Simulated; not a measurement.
# Magnetic state of Mn3GaC from several starts

Wanted: the moments of Mn3GaC and the energy of each order that was tried.

Method: LDA; plane-wave spin-polarised DFT, collinear, default PAW files, self-consistent single point.

This is a report of a sequence of runs, with most program output left out.

In doubt: warnings of the run leave room for a lower electronic state (steps 3, 4, 5, 6), so energies may not be the lowest and differences between runs may mislead.

**1. The structure**

The structure is cubic, space group Pm-3m (No. 221). Conventional cell: a = 3.896 Å, b = 3.896 Å, c = 3.896 Å, α = 90.00°, β = 90.00°, γ = 90.00°. Mn has 2 C at 1.95 Å and 8 Mn at 2.75 Å and 4 Ga at 2.75 Å nearest. Nearest to Ga lie 12 Mn at 2.75 Å. Nearest to C lie 6 Mn at 1.95 Å. Farther neighbours are not listed.

**2. Start 1: ferro +++**

The density is converged from the given moments; the state reached depends on that start.

All moments start parallel, the simplest order.

Contents of input.yaml:

```yaml
crystal:
  lattice:
    - [3.896, 0.0, 0.0]
    - [0.0, 3.896, 0.0]
    - [0.0, 0.0, 3.896]
  atoms:
    - { symbol: Mn, position: [0.0, 0.5, 0.5], spin: 3.5 }
    - { symbol: Mn, position: [0.5, 0.0, 0.5], spin: 3.5 }
    - { symbol: Mn, position: [0.5, 0.5, 0.0], spin: 3.5 }
    - { symbol: Ga, position: [0.0, 0.0, 0.0] }
    - { symbol: C, position: [0.5, 0.5, 0.5] }
magnetization:
  spin_polarized: true
kpoints:
  mp_grid: { grid: [10, 10, 10] }
hamiltonian:
  xc: lda
scf:
  occupations: { method: fermi_dirac, width: 0.15 }
checkpoint:
  write: ground.run
  compress: false
  write_wavefunctions: false
  write_every: 100000
```

Command:

```sh
$ dft run input.yaml --threads 4 --pin off --max-ram 8192MiB --backend cpu --events-out ev --progress --plain --runs-dir out
```

Run time: 8.8 s. Hardware: 4 threads of Arm Neoverse V1, shared host; peak memory 0.56 GiB.

Site moment by atom:

```
atom  site moment (μB)
 Mn1              1.40
 Mn2              1.40
 Mn3              1.40
 Ga4             -0.08
  C5             -0.11
```

The run ends ferromagnetic, with moments up to 1.40 μB.

**3. Run 2 (ferri ++−)**

Now an order with opposed moments, at the same cutoff and smearing.

input.yaml, as its differences from that of step 2:

```diff
@@ -8,3 +8,3 @@
     - { symbol: Mn, position: [0.5, 0.0, 0.5], spin: 3.5 }
-    - { symbol: Mn, position: [0.5, 0.5, 0.0], spin: 3.5 }
+    - { symbol: Mn, position: [0.5, 0.5, 0.0], spin: -3.5 }
     - { symbol: Ga, position: [0.0, 0.0, 0.0] }
```

Elapsed: 19 s, on 4 threads; peak memory 0.77 GiB; 73 s of CPU time.

Site moment by atom:

```
atom  site moment (μB)
 Mn1              1.19
 Mn2              1.19
 Mn3             -1.67
 Ga4             -0.02
  C5             -0.02
```

The run ends ferrimagnetic, with moments up to 1.67 μB, 21.4 meV an atom above the first run in free energy.

**4. Order 3, typed as antiferro q=(1/2,1/2,1/2) +−+−+−**

Wavevectors q are in fractions of the reciprocal vectors of the first cell as typed.

The cell is doubled to 10 atoms to hold this order.

input.yaml, the sections that differ from step 3:

```yaml
crystal:
  lattice:
    - [7.792, 0.0, 0.0]
    - [3.896, 3.896, 0.0]
    - [3.896, 0.0, 3.896]
  atoms:
    - { symbol: Mn, position: [0.5, 0.5, 0.5], spin: 3.5 }
    - { symbol: Mn, position: [0.0, 0.5, 0.5], spin: -3.5 }
    - { symbol: Mn, position: [0.0, 0.0, 0.5], spin: 3.5 }
    - { symbol: Mn, position: [0.5, 0.0, 0.5], spin: -3.5 }
    - { symbol: Mn, position: [0.0, 0.5, 0.0], spin: 3.5 }
    - { symbol: Mn, position: [0.5, 0.5, 0.0], spin: -3.5 }
    - { symbol: Ga, position: [0.0, 0.0, 0.0] }
    - { symbol: Ga, position: [0.5, 0.0, 0.0] }
    - { symbol: C, position: [0.75, 0.5, 0.5] }
    - { symbol: C, position: [0.25, 0.5, 0.5] }
kpoints:
  mp_grid: { grid: [5, 10, 10] }
# magnetization, hamiltonian, scf, checkpoint: as in step 3
```

The job ended after 30 s (4 threads; peak memory 1.1 GiB).

Site moment by atom:

```
atom  site moment (μB)
 Mn1              1.37
 Mn2             -1.37
 Mn3              1.37
 Mn4             -1.37
 Mn5              1.37
 Mn6             -1.37
 Ga7              0.00
 Ga8              0.00
  C9              0.00
 C10              0.00
```

The run ends antiferromagnetic, with moments up to 1.37 μB, 5.95 meV an atom above the first run in free energy.

**5. Start 4: antiferro q=(0,1/2,1/2) +−+−+−**

A self-consistent run from these starting moments shows which magnetic state they lead to.

This order needs a doubled cell of 10 atoms.

This run holds the same structure in another cell (a 7.792 → 3.896 Å, b 5.510 → 7.792 Å, α 60.0 → 45.0°, β 45.0 → 90.0°, γ 45.0 → 90.0°).

input.yaml, the sections that differ from step 4:

```yaml
crystal:
  lattice:
    - [3.896, 0.0, 0.0]
    - [0.0, 7.792, 0.0]
    - [0.0, 3.896, 3.896]
  atoms:
    - { symbol: Mn, position: [0.0, 0.0, 0.5], spin: 3.5 }
    - { symbol: Mn, position: [0.0, 0.5, 0.5], spin: -3.5 }
    - { symbol: Mn, position: [0.5, 0.75, 0.5], spin: 3.5 }
    - { symbol: Mn, position: [0.5, 0.25, 0.5], spin: -3.5 }
    - { symbol: Mn, position: [0.5, 0.25, 0.0], spin: 3.5 }
    - { symbol: Mn, position: [0.5, 0.75, 0.0], spin: -3.5 }
    - { symbol: Ga, position: [0.0, 0.0, 0.0] }
    - { symbol: Ga, position: [0.0, 0.5, 0.0] }
    - { symbol: C, position: [0.5, 0.0, 0.5] }
    - { symbol: C, position: [0.5, 0.5, 0.5] }
kpoints:
  mp_grid: { grid: [10, 5, 10] }
# magnetization, hamiltonian, scf, checkpoint: as in step 4
```

Elapsed: 83 s, on 4 threads; peak memory 1.6 GiB.

The run ends antiferromagnetic, with moments up to 1.78 μB, 10.6 meV an atom above the first run in free energy.

**6. Run 5 (antiferro q=(0,0,1/2) +−+−+−)**

The cell is doubled to 10 atoms to hold this order.

This run holds the same structure in another cell (b 7.792 → 3.896 Å, c 5.510 → 7.792 Å, α 45.0 → 90.0°).

input.yaml, the sections that differ from step 5:

```yaml
crystal:
  lattice:
    - [3.896, 0.0, 0.0]
    - [0.0, 3.896, 0.0]
    - [0.0, 0.0, 7.792]
  atoms:
    - { symbol: Mn, position: [0.0, 0.5, 0.25], spin: 3.5 }
    - { symbol: Mn, position: [0.0, 0.5, 0.75], spin: -3.5 }
    - { symbol: Mn, position: [0.5, 0.0, 0.25], spin: 3.5 }
    - { symbol: Mn, position: [0.5, 0.0, 0.75], spin: -3.5 }
    - { symbol: Mn, position: [0.5, 0.5, 0.0], spin: 3.5 }
    - { symbol: Mn, position: [0.5, 0.5, 0.5], spin: -3.5 }
    - { symbol: Ga, position: [0.0, 0.0, 0.0] }
    - { symbol: Ga, position: [0.0, 0.0, 0.5] }
    - { symbol: C, position: [0.5, 0.5, 0.25] }
    - { symbol: C, position: [0.5, 0.5, 0.75] }
kpoints:
  mp_grid: { grid: [10, 10, 5] }
# magnetization, hamiltonian, scf, checkpoint: as in step 5
```

Run time: 49 s. Hardware: 4 threads; peak memory 1.1 GiB; 3.2 min of CPU time.

The run ends antiferromagnetic, with moments up to 1.45 μB, 9.65 meV an atom above the first run in free energy.

**7. Energies of the orders**

Lowest of the starts tried; no proof of the ground state. Ranking, by row:

```
                     typed order        final state  order kept  energy over the lowest (meV an atom)  energy (meV a magnetic atom)  largest moment (μB)  net moment (μB a cell)  atoms
                       ferro +++      ferromagnetic         yes                                     0                             0                1.397                   4.625      5
antiferro q=(1/2,1/2,1/2) +-+-+-  antiferromagnetic         yes                                 5.948                         9.914                1.366                       0     10
    antiferro q=(0,0,1/2) +-+-+-  antiferromagnetic         yes                                  9.65                         16.08                1.445                       0     10
  antiferro q=(0,1/2,1/2) +-+-+-  antiferromagnetic         yes                                 10.61                         17.68                1.776                       0     10
                       ferri ++-      ferrimagnetic         yes                                 21.44                         35.74                1.673                   0.762      5
```

**8. Do the couplings give these energies?**

Couplings from a run on the lowest state (constrained moments), the nearest shells, then any above a tenth of the largest J:

```
 pair  distance (Å)  mean J (meV)  range within the shell (meV)
Mn–Mn          2.75         -2.75                             0
Mn–Mn          3.90         -1.37                            11
Mn–Mn          4.77         0.424                             0
Mn–Mn          5.51          1.18                          0.56
Mn–Mn          6.16         0.147                             0
Mn–Mn          6.75        -0.336                             0
Mn–Mn          7.29        0.0328                             0
Mn–Mn          7.79        0.0426                        0.0096
```

With E = −Σ J e·e over ordered pairs, summed pair by pair out to 8.26 Å, the orders cost (meV a magnetic atom):

```
                     typed order  self-consistent  from the couplings
                       ferro +++              0.0                 0.0
antiferro q=(1/2,1/2,1/2) +-+-+-              9.9               -31.3
    antiferro q=(0,0,1/2) +-+-+-             16.1                 6.9
  antiferro q=(0,1/2,1/2) +-+-+-             17.7                -1.6
                       ferri ++-             35.7               -12.7
```

**9. Summary of results**

```yaml
lowest_state_found: ferromagnetic (typed ferro +++)
largest_site_moment_in_that_state: 1.40 μB
net_moment_a_cell_in_that_state: 4.63 μB
next_state: antiferromagnetic, 9.91 meV a magnetic atom higher
```

In words: Of the runs that finished, the ferromagnetic state from the start «ferro +++» lies lowest, with moments up to 1.40 μB, 9.9 meV a magnetic atom below the next, an antiferromagnetic state. A coupling run on the lowest state with moments reads a negative rotation (-92 meV a cell at q = (0.30, -0.50, -0.50) of its cell, a point of a coarse mesh), so another order, collinear or not, may lie lower; for orders in the ranking the self-consistent energies outweigh this reading. The couplings rank the orders otherwise than the self-consistent runs; why was not tested. These are free energies at a smearing of 0.15 eV; extrapolated to zero width the step to the next state is 13.6 meV a magnetic atom.

Caveats: Only free energies at a smearing of 0.15 eV are compared; with states at the Fermi level the differences shift at zero width. Only 5 distinct end states were reached, which is no proof of the ground state: further patterns and wavevectors are not in the ranking. The cell is a database entry; whether it is the phase that this substance takes at low temperature was not checked, so the results belong to this structure alone.

[Logs and program files are shortened in this print: banners, set-up blocks, solver, clock and traceback lines can be left out without a mark of their own.]

[Logs are printed without paths, hosts, clocks, repeated set-up lines and the standing remarks that a program may print on its own settings, such as how far it seeks lower states.]

[Hosts, paths, dates, database ids (printed as entryN), source tags and the programs' standing remarks are cut or masked in the printed files.]

[Where a cell is said to come from a database of computed structures, the database is the Materials Project.]
